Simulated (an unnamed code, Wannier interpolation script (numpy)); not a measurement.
**Strain and the Hall conductivities of CdAg**

Aim: follow the Hall conductivities of CdAg as the cell is strained.

Main program and level: unnamed code; PBE, plane waves, spinors with spin–orbit coupling; Wannier interpolation.

## Step 1: The structure

It takes space group R-3m (No. 166, trigonal). Conventional cell: a = 3.021 Å, b = 3.021 Å, c = 14.350 Å, α = 90.00°, β = 90.00°, γ = 120.00°. Nearest to Cd lie 6 Ag at 2.96 Å and 6 Cd at 3.02 Å. Nearest to Ag lie 6 Cd at 2.96 Å and 6 Ag at 3.02 Å. Farther neighbours are not listed.

The cell is taken from the Materials Project. The cell comes from a database of computed structures and need not be a phase that has been made.

## Step 2: SCF on spinors, the unnamed code

A spin Hall current needs spin–orbit coupling here, so the states are spinors from the start. The run fixes the density and the energy scale for the windows of the Wannier step. A path through the zone is solved too, as a test for the model.

File input.yaml:

```yaml
crystal:
  lattice:
    - [1.5107047226, 0.8722057783, 4.7833891744]
    - [-1.5107047226, 0.8722057783, 4.7833891744]
    - [0.0, -1.7444115566, 4.7833891744]
  atoms:
    - { symbol: Cd, position: [0.5, 0.5, 0.5] }
    - { symbol: Ag, position: [0.0, 0.0, 0.0] }
kpoints:
  mp_grid: { grid: [8, 8, 8] }
  band_path:
    path:
      - [0.0, 0.0, 0.0]
      - [0.5, 0.5, 0.5]
      - [0.811167951, 0.188832049, 0.5]
      - [0.5, -0.188832049, 0.188832049]
      - [0.5, 0.0, 0.0]
      - [0.0, 0.0, 0.0]
    npoints: 15
scf:
  occupations: { method: fermi_dirac, width: 0.05 }
  n_extra_bands: 15
  max_iter: 120
hamiltonian:
  xc: pbe
magnetization:
  noncollinear: true
  spin_orbit: true
output:
  write_bands: true
  eigenvalues: true
checkpoint:
  write: ck
```

Run with:

```sh
$ dft run input.yaml --threads 4 --pin off --max-ram 9216MiB --backend cpu --events-out ev --progress --plain --runs-dir out
```

Numbers of over 12 decimals in the logs are rounded to 6 here.

What it wrote:

```text
[...]
k-point 0: bands = [... 35 lower, 12.2406, 12.4911, 12.4911, 14.8670, 14.8670, 17.7752, 17.7752, 29.6340, ... 11 higher]
  k-point 1: bands = [... 35 lower, 11.9723, 12.3571, 12.3571, 15.5491, 15.5491, 18.0955, 18.0955, 27.3893, ... 11 higher]
  k-point 2: bands = [... 35 lower, 12.1201, 12.3536, 12.3536, 16.7213, 16.7213, 19.3592, 19.3592, 23.0473, ... 11 higher]
  k-point 64: bands = [... 35 lower, 11.7817, 12.1828, 12.1828, 12.3988, 12.3988, 25.3350, 25.3350, 25.6933, ... 11 higher]
[key lines of the parts left out:]
SCF converged after 8 iterations
Magnetization: |M| = 0.0000 μB,  M = (+0.0000, +0.0000, +0.0000) μB
Free energy (F): -15850.100408 eV
Fermi energy:    16.354868 eV
```

It took 12 s on 4 threads of Intel Xeon Platinum 8488C (Sapphire Rapids), shared host; peak memory 0.63 GiB.

This step gave:

- Fermi energy: 16.35 eV

The run, held to time reversal, converged; its Fermi energy lies at 16.35 eV on this program's zero.

## Step 3: Wannier functions

The dense sums are done on a tight-binding model made from this coarse mesh. The frozen window covers the Fermi energy, where the model has to be best; the outer window reaches high to give the trial orbitals states to project on.

Trial orbitals: Cd 5s, Cd 5p, Cd 4d, Ag 5s, Ag 5p and Ag 4d (36 spinor functions). The windows are counted from the Fermi energy of the run before: outer to 35.0 eV above it, frozen to 3.0 eV.

input.yaml, the sections that differ from step 2:

```yaml
kpoints:
  mp_grid: { grid: [8, 8, 8] }
checkpoint:
  read: ck
output:
  wannier:
    kmesh: [5, 5, 5]
    projections:
      - { species: Cd, l: s, shell: 5 }
      - { species: Cd, l: p, shell: 5 }
      - { species: Cd, l: d, shell: 4 }
      - { species: Ag, l: s, shell: 5 }
      - { species: Ag, l: p, shell: 5 }
      - { species: Ag, l: d, shell: 4 }
    seedname: w
    disentanglement: { window: [6.24, 51.41], frozen_window: [6.24, 19.35] }
# crystal, scf, hamiltonian, magnetization: as in step 2
```

What it wrote:

```text
[...]
Cd: the file doesn't list 5p, so it is added from the neutral free atom; the dataset's partial waves leave at most 1.4e-2 of an orbital's norm unspanned inside its sphere
Ag: the file doesn't list 5p, so it is added from the neutral free atom; the dataset's partial waves leave at most 1.1e-2 of an orbital's norm unspanned inside its sphere
[...]
k-point 0: bands = [... 35 lower, 12.2404, 12.4909, 12.4909, 14.8670, 14.8670, 17.7752, 17.7752, 29.6340, ... 11 higher]
  k-point 1: bands = [... 35 lower, 11.9721, 12.3569, 12.3569, 15.5491, 15.5491, 18.0955, 18.0955, 27.3893, ... 11 higher]
  k-point 2: bands = [... 35 lower, 12.1199, 12.3534, 12.3534, 16.7213, 16.7213, 19.3592, 19.3592, 23.0473, ... 11 higher]
  k-point 64: bands = [... 35 lower, 11.7815, 12.1826, 12.1826, 12.3986, 12.3986, 25.3350, 25.3350, 25.6933, ... 11 higher]
[key lines of the parts left out:]
SCF converged after 3 iterations
Magnetization: |M| = 0.0000 μB,  M = (+0.0000, +0.0000, +0.0000) μB
Free energy (F): -15850.100408 eV
Fermi energy:    16.354850 eV
```

Run time: 25 s. Hardware: 4 threads; peak memory 1.1 GiB.

The run wrote the overlaps, projections and energies for the next step.

## Step 4: Berry-phase sums

The spin Berry curvature peaks sharply where spin–orbit coupling splits states near the Fermi energy, so the sum is repeated on finer meshes, and a temperature smooths the occupation step.

A script picks the subspace from the projections, lowers the spread by a short descent, and takes spin and orbital operators from the orthonormalised projections. Pairs of states closer than 0.02 eV are damped in the spin and orbital sums (the key broadening serves the optics alone). Meshes are rounded to multiples of the Wannier mesh, and the results are averaged over the point group, which imposes its zeros and equalities. The tops of the windows are set anew from the energies on the Wannier mesh. The key l_leaves_out drops the listed p shells from the orbital operator. 

File berry.in:

```
seed = w
model = projections
fermi_energy = 16.35487
temperature = 300
threads = 4
electrons = 23
meshes = 20 20 20  40 40 40  60 60 60
reduce_mesh = true
outer_window = 6.24 49.92
frozen_window = 6.24 19.35
subspace_iterations = 15
spread_steps = 150
start = atomic
l_leaves_out = 2 5  # p shells of the metals
broadening = 0.1
bands_file = bands.tsv
path = 0 0 0  0.5 0.5 0.5  0.81116795 0.18883205 0.5  0.5 -0.18883205 0.18883205  0.5 0 -0  0 0 0
check_window = 1.5
```

Run with:

```sh
$ python berry.py berry.in
```

What it wrote:

```text
Wannier interpolation of Berry-phase quantities

 bands 88, functions 36, k-points 125 (5 5 5), neighbours 8
 states in the outer window: 64 to 70; frozen: 24 to 26
 subspace: Omega_I = 26.4052 A^2 after 15 iterations; least singular value of the projections 1.11e-01; spread descent 45 steps; share on the trial orbitals 0.9934
 total spread 42.8341 A^2
   n      centre (A)                     spread (A^2)
   1    0.0000    0.0000    7.1751     1.6972
   2    0.0000    0.0000    7.1751     1.6972
   3    0.0000    0.0000    7.1751     2.0251
   4    0.0000    0.0000    7.1751     2.0251
   5    0.0000    0.0000    7.1751     1.8777
   6    0.0000    0.0000    7.1751     1.8777
[...]
sums are averaged over 24 operations of the point group (12 with time reversal)
 Fermi level of the model for 23 electrons at 300 K: 16.3400 eV (-15 meV from the typed one)

 bands on the path within 1.5 eV of the Fermi level: miss against the run's own, r.m.s. 89.0 meV, largest 173 meV (320 levels)
 model ready after 30 s

 anomalous Hall conductivity at the Fermi level (S/cm)
   mesh            T = 0: yz          zx          xy    |  T: yz          zx          xy       seconds   points summed
   20   20   20          0.0         0.0         0.0  |         0.0         0.0         0.0       9.6      8000
   40   40   40          0.0         0.0         0.0  |         0.0         0.0         0.0      10.1      8125
   60   60   60          0.0         0.0         0.0  |         0.0         0.0         0.0      29.0     23625
 mesh 20 20 20: spin Hall z:xy x:yz y:zx      18.4      75.7      78.5; orbital      69.9     -68.8     288.8; Nernst   0.000   0.000   0.000
 mesh 40 40 40: spin Hall z:xy x:yz y:zx      33.5      81.5      84.7; orbital      56.2     -63.3     333.0; Nernst   0.000   0.000   0.000
 mesh 60 60 60: spin Hall z:xy x:yz y:zx      20.8      61.0      63.0; orbital      68.6     -59.4     278.8; Nernst   0.000   0.000   0.000
 largest part removed by the averaging on the shifted mesh 20 20 20 (noise of model and mesh): ahc 0, shc 54, ohc 5

 at the Fermi level, T = 300 K: states below 22.997, density of states 0.551 /eV a cell
[...]
plasma energies xx yy zz (eV):    8.991    8.991    8.846
[...]
spin Hall conductivity ((hbar/e) S/cm); rows current, columns field
   x         0.1        0.0        0.0
             0.0       -0.1       61.0
             0.0      -63.0        0.0
   y         0.0       -0.1      -61.0
            -0.1        0.0        0.0
            63.0        0.0        0.0
   z         0.0       20.8        0.0
           -20.8        0.0        0.0
             0.0        0.0        0.0
 orbital (atom-centred) Hall conductivity ((hbar/e) S/cm); rows current, columns field
   x         7.1        0.0        0.0
             0.0       -7.1      -59.4
             0.0     -278.8        0.0
   y         0.0       -7.1       59.4
            -7.1        0.0        0.0
           278.8        0.0        0.0
   z         0.0       68.6        0.0
           -68.6        0.0        0.0
             0.0        0.0        0.0
[...]
done after 79 s
```

Wall time 79 s (4 threads); peak memory 0.63 GiB; 3.8 min of CPU time.

The model misses the run's bands near the Fermi energy by more than 50 meV r.m.s. or 400 meV, so its sums are not taken as properties.

This step gave:

```yaml
least_singular_value_of_the_projections: 0.1110
miss_along_the_path_near_the_fermi_energy_r_m_s: 0.08902 eV
miss_along_the_path_near_the_fermi_energy_largest: 0.1725 eV
```

## Step 5: SCF on spinors, the unnamed code

The cell is changed (volume strain -0.060, counted from the unstrained cell), and the chain is run anew.

The cell differs from the one that the last finished run ended in (a 5.092 → 4.988 Å, b 5.092 → 4.988 Å, c 5.092 → 4.988 Å).

input.yaml, the sections that differ from step 3:

```yaml
crystal:
  lattice:
    - [1.47986536, 0.85440066, 4.68574159]
    - [-1.47986536, 0.85440066, 4.68574159]
    - [0.0, -1.70880133, 4.68574159]
  atoms:
    - { symbol: Cd, position: [0.5, 0.5, 0.5] }
    - { symbol: Ag, position: [0.0, 0.0, 0.0] }
kpoints:
  mp_grid: { grid: [8, 8, 8] }
  band_path:
    path:
      - [0.0, 0.0, 0.0]
      - [0.5, 0.5, 0.5]
      - [0.8111679511, 0.1888320489, 0.5]
      - [0.5000000001, -0.188832049, 0.188832049]
      - [0.4999999997, -4.0e-10, -2.0e-10]
      - [0.0, 0.0, 0.0]
    npoints: 15
output:
  write_bands: true
  eigenvalues: true
checkpoint:
  write: ck
# scf, hamiltonian, magnetization: as in step 3
```

Run with:

```sh
$ dft run input.yaml --threads 4 --pin off --max-ram 9216MiB --backend cpu --events-out ev --progress --plain --runs-dir out
```

What it wrote:

```text
[...]
Crystal: 2 atoms, lattice volume = 35.548 Å³
Basis set: ecut = 420 eV, 675 PW (Γ), FFT grids on a1−a3, a2−a3, a3
Bands: 54, of which v1, the nominal top of the filled ones, is band 39 counted from 1 (38 counted from 0)
Symmetry: 12 space group operations + 12 with time reversal
[...]
k-points: 65 of 512
[...]
k-point 0: bands = [... 35 lower, 13.4753, 13.7273, 13.7273, 16.0077, 16.0077, 19.3697, 19.3697, 31.0923, ... 11 higher]
  k-point 1: bands = [... 35 lower, 13.1453, 13.5789, 13.5789, 16.7932, 16.7932, 19.6725, 19.6725, 29.1556, ... 11 higher]
  k-point 2: bands = [... 35 lower, 13.3252, 13.5621, 13.5621, 18.1040, 18.1040, 20.9085, 20.9085, 24.7330, ... 11 higher]
  k-point 64: bands = [... 35 lower, 12.9153, 13.3896, 13.3896, 13.6120, 13.6120, 27.0609, 27.0609, 27.4759, ... 11 higher]
[key lines of the parts left out:]
SCF converged after 9 iterations
Magnetization: |M| = 0.0000 μB,  M = (+0.0000, +0.0000, +0.0000) μB
Free energy (F): -15850.025016 eV
Fermi energy:    17.705477 eV
```

Elapsed: 8.9 s, on 4 threads; peak memory 0.63 GiB.

Numbers from this step:

| Property | Result |
| --- | --- |
| Fermi energy | 17.71 eV |

The run, held to time reversal, converged; its Fermi energy lies at 17.71 eV on this program's zero.

## Step 6: Wannier functions

The Wannier step is made anew for this run.

Trial orbitals: Cd 5s, Cd 5p, Cd 4d, Ag 5s, Ag 5p and Ag 4d (36 spinor functions). The windows are counted from the Fermi energy of the run before: outer to 36.5 eV above it, frozen to 3.0 eV.

input.yaml, the sections that differ from step 5:

```yaml
kpoints:
  mp_grid: { grid: [8, 8, 8] }
checkpoint:
  read: ck
output:
  wannier:
    kmesh: [5, 5, 5]
    projections:
      - { species: Cd, l: s, shell: 5 }
      - { species: Cd, l: p, shell: 5 }
      - { species: Cd, l: d, shell: 4 }
      - { species: Ag, l: s, shell: 5 }
      - { species: Ag, l: p, shell: 5 }
      - { species: Ag, l: d, shell: 4 }
    seedname: w
    disentanglement: { window: [7.31, 54.23], frozen_window: [7.31, 20.71] }
# crystal, scf, hamiltonian, magnetization: as in step 5
```

What it wrote:

```text
[...]
Crystal: 2 atoms, lattice volume = 35.548 Å³
Basis set: ecut = 420 eV, 675 PW (Γ), FFT grids on a1−a3, a2−a3, a3
Bands: 54, of which v1, the nominal top of the filled ones, is band 39 counted from 1 (38 counted from 0)
Symmetry: 12 space group operations + 12 with time reversal
[...]
k-points: 65 of 512
[...]
k-point 0: bands = [... 35 lower, 13.4752, 13.7272, 13.7272, 16.0077, 16.0077, 19.3697, 19.3697, 31.0924, ... 11 higher]
  k-point 1: bands = [... 35 lower, 13.1452, 13.5788, 13.5788, 16.7932, 16.7932, 19.6725, 19.6725, 29.1556, ... 11 higher]
  k-point 2: bands = [... 35 lower, 13.3251, 13.5620, 13.5620, 18.1039, 18.1039, 20.9085, 20.9085, 24.7330, ... 11 higher]
  k-point 64: bands = [... 35 lower, 12.9152, 13.3895, 13.3895, 13.6119, 13.6119, 27.0609, 27.0609, 27.4759, ... 11 higher]
[key lines of the parts left out:]
SCF converged after 3 iterations
Magnetization: |M| = 0.0000 μB,  M = (+0.0000, +0.0000, +0.0000) μB
Free energy (F): -15850.025016 eV
Fermi energy:    17.705470 eV
```

Elapsed: 25 s, on 4 threads; peak memory 1 GiB.

The run wrote the overlaps, projections and energies for the next step.

## Step 7: Berry-phase sums

The script again builds its own model from the overlaps and sums it.

File berry.in:

```
seed = w
model = projections
fermi_energy = 17.70548
temperature = 300
threads = 4
electrons = 23
meshes = 20 20 20  40 40 40  60 60 60
reduce_mesh = true
outer_window = 7.31 54.06
frozen_window = 7.31 20.71
subspace_iterations = 15
spread_steps = 150
start = atomic
broadening = 0.1
bands_file = bands.tsv
path = 0 0 0  0.5 0.5 0.5  0.81116795 0.18883205 0.5  0.5 -0.18883205 0.18883205  0.5 -4e-10 -2e-10  0 0 0
check_window = 1.5
```

Run with:

```sh
$ python berry.py berry.in
```

What it wrote:

```text
Wannier interpolation of Berry-phase quantities

 bands 92, functions 36, k-points 125 (5 5 5), neighbours 8
 states in the outer window: 66 to 74; frozen: 24 to 26
 subspace: Omega_I = 25.2436 A^2 after 15 iterations; least singular value of the projections 1.02e-01; spread descent 45 steps; share on the trial orbitals 0.9925
 total spread 41.0621 A^2
   n      centre (A)                     spread (A^2)
   1    0.0000    0.0000    7.0286     1.6457
   2    0.0000    0.0000    7.0286     1.6457
   3    0.0000    0.0000    7.0286     1.8943
   4    0.0000    0.0000    7.0286     1.8943
   5    0.0000    0.0000    7.0286     1.7763
   6    0.0000    0.0000    7.0286     1.7763
[...]
sums are averaged over 24 operations of the point group (12 with time reversal)
 Fermi level of the model for 23 electrons at 300 K: 17.6854 eV (-20 meV from the typed one)

 bands on the path within 1.5 eV of the Fermi level: miss against the run's own, r.m.s. 95.9 meV, largest 198 meV (258 levels)
 model ready after 28 s

 anomalous Hall conductivity at the Fermi level (S/cm)
   mesh            T = 0: yz          zx          xy    |  T: yz          zx          xy       seconds   points summed
   20   20   20          0.0         0.0         0.0  |         0.0         0.0         0.0       9.4      8000
   40   40   40          0.0         0.0         0.0  |         0.0         0.0         0.0      10.4      8125
   60   60   60          0.0         0.0         0.0  |         0.0         0.0         0.0      30.5     23625
 mesh 20 20 20: spin Hall z:xy x:yz y:zx      28.5      68.5      71.3; orbital    -510.9    -489.3    -223.8; Nernst   0.000   0.000   0.000
 mesh 40 40 40: spin Hall z:xy x:yz y:zx      52.0      81.3      84.8; orbital    -451.0    -490.0      20.0; Nernst   0.000   0.000   0.000
 mesh 60 60 60: spin Hall z:xy x:yz y:zx      30.4      59.4      61.6; orbital    -483.2    -486.3    -160.7; Nernst   0.000   0.000   0.000
 largest part removed by the averaging on the shifted mesh 20 20 20 (noise of model and mesh): ahc 0, shc 46, ohc 20

 at the Fermi level, T = 300 K: states below 23.000, density of states 0.513 /eV a cell
[...]
plasma energies xx yy zz (eV):    8.896    8.896    8.984
[...]
spin Hall conductivity ((hbar/e) S/cm); rows current, columns field
   x         0.1        0.0        0.0
             0.0       -0.1       59.4
             0.0      -61.6        0.0
   y         0.0       -0.1      -59.4
            -0.1        0.0        0.0
            61.6        0.0        0.0
   z         0.0       30.4        0.0
           -30.4        0.0        0.0
             0.0        0.0        0.0
 orbital (atom-centred) Hall conductivity ((hbar/e) S/cm); rows current, columns field
   x        50.9        0.0        0.0
             0.0      -50.9     -486.3
             0.0      160.7        0.0
   y         0.0      -50.9      486.3
           -50.9        0.0        0.0
          -160.7        0.0        0.0
   z         0.0     -483.2        0.0
           483.2        0.0        0.0
             0.0        0.0        0.0
[...]
done after 79 s
```

Run time: 79 s. Hardware: 4 threads; peak memory 0.68 GiB.

The model misses the run's bands near the Fermi energy by more than 50 meV r.m.s. or 400 meV, so its sums are not taken as properties.

Numbers from this step:

```yaml
least_singular_value_of_the_projections: 0.1016
miss_along_the_path_near_the_fermi_energy_r_m_s: 0.09592 eV
miss_along_the_path_near_the_fermi_energy_largest: 0.1979 eV
```

## Step 8: The state with spin–orbit coupling, the unnamed code

The cell is changed (axial strain -0.040, counted from the unstrained cell), and the chain is run anew.

The cell differs from the one that the last finished run ended in (a 4.988 → 4.925 Å, b 4.988 → 4.925 Å, c 4.988 → 4.925 Å, α 34.5 → 36.5°, β 34.5 → 36.5°, γ 34.5 → 36.5°).

input.yaml, the sections that differ from step 6:

```yaml
crystal:
  lattice:
    - [1.54185655, 0.89019129, 4.59205361]
    - [-1.54185655, 0.89019129, 4.59205361]
    - [0.0, -1.78038259, 4.59205361]
  atoms:
    - { symbol: Cd, position: [0.5, 0.5, 0.5] }
    - { symbol: Ag, position: [0.0, 0.0, 0.0] }
kpoints:
  mp_grid: { grid: [8, 8, 8] }
  band_path:
    path:
      - [0.0, 0.0, 0.0]
      - [0.5, 0.5, 0.5]
      - [0.8082802303, 0.1917197697, 0.5]
      - [0.5000000002, -0.1917197699, 0.1917197699]
      - [0.4999999997, -5.0e-10, -2.0e-10]
      - [0.0, 0.0, 0.0]
    npoints: 15
output:
  write_bands: true
  eigenvalues: true
checkpoint:
  write: ck
# scf, hamiltonian, magnetization: as in step 6
```

Run with:

```sh
$ dft run input.yaml --threads 4 --pin off --max-ram 9216MiB --backend cpu --events-out ev --progress --plain --runs-dir out
```

What it wrote:

```text
[...]
Crystal: 2 atoms, lattice volume = 37.817 Å³
Basis set: ecut = 420 eV, 729 PW (Γ), FFT grids on a1−a3, a2−a3, a3
Bands: 54, of which v1, the nominal top of the filled ones, is band 39 counted from 1 (38 counted from 0)
Symmetry: 12 space group operations + 12 with time reversal
[...]
k-points: 65 of 512
[...]
k-point 0: bands = [... 35 lower, 12.1424, 12.3841, 12.3841, 15.3181, 15.3181, 18.6025, 18.6025, 29.1622, ... 11 higher]
  k-point 1: bands = [... 35 lower, 11.9109, 12.2540, 12.2540, 15.9478, 15.9478, 18.9170, 18.9170, 26.7591, ... 11 higher]
  k-point 2: bands = [... 35 lower, 12.0137, 12.2553, 12.2553, 17.1107, 17.1107, 20.1017, 20.1017, 22.5765, ... 11 higher]
  k-point 64: bands = [... 35 lower, 11.7264, 12.0494, 12.0494, 12.2447, 12.2447, 26.6559, 26.6559, 27.0125, ... 11 higher]
[key lines of the parts left out:]
SCF converged after 9 iterations
Magnetization: |M| = 0.0000 μB,  M = (+0.0000, +0.0000, +0.0000) μB
Free energy (F): -15850.079873 eV
Fermi energy:    16.320404 eV
```

Wall time 9.1 s (4 threads); peak memory 0.63 GiB.

This step gave:

- Fermi energy: 16.32 eV

The run, held to time reversal, converged; its Fermi energy lies at 16.32 eV on this program's zero.

(Continued in part 2 of 2.)

[Logs and program files are shortened in this print: banners, set-up blocks, solver, clock and traceback lines can be left out without a mark of their own.]

[Logs are printed without paths, hosts, clocks, repeated set-up lines and the standing remarks that a program may print on its own settings, such as how far it seeks lower states.]

[Hosts, paths, dates, database ids (printed as entryN), source tags and the programs' standing remarks are cut or masked in the printed files.]

[Where a cell is said to come from a database of computed structures, the database is the Materials Project.]

[Lattice constants of own cells that a recipe calls measured were typed without a cited source.]
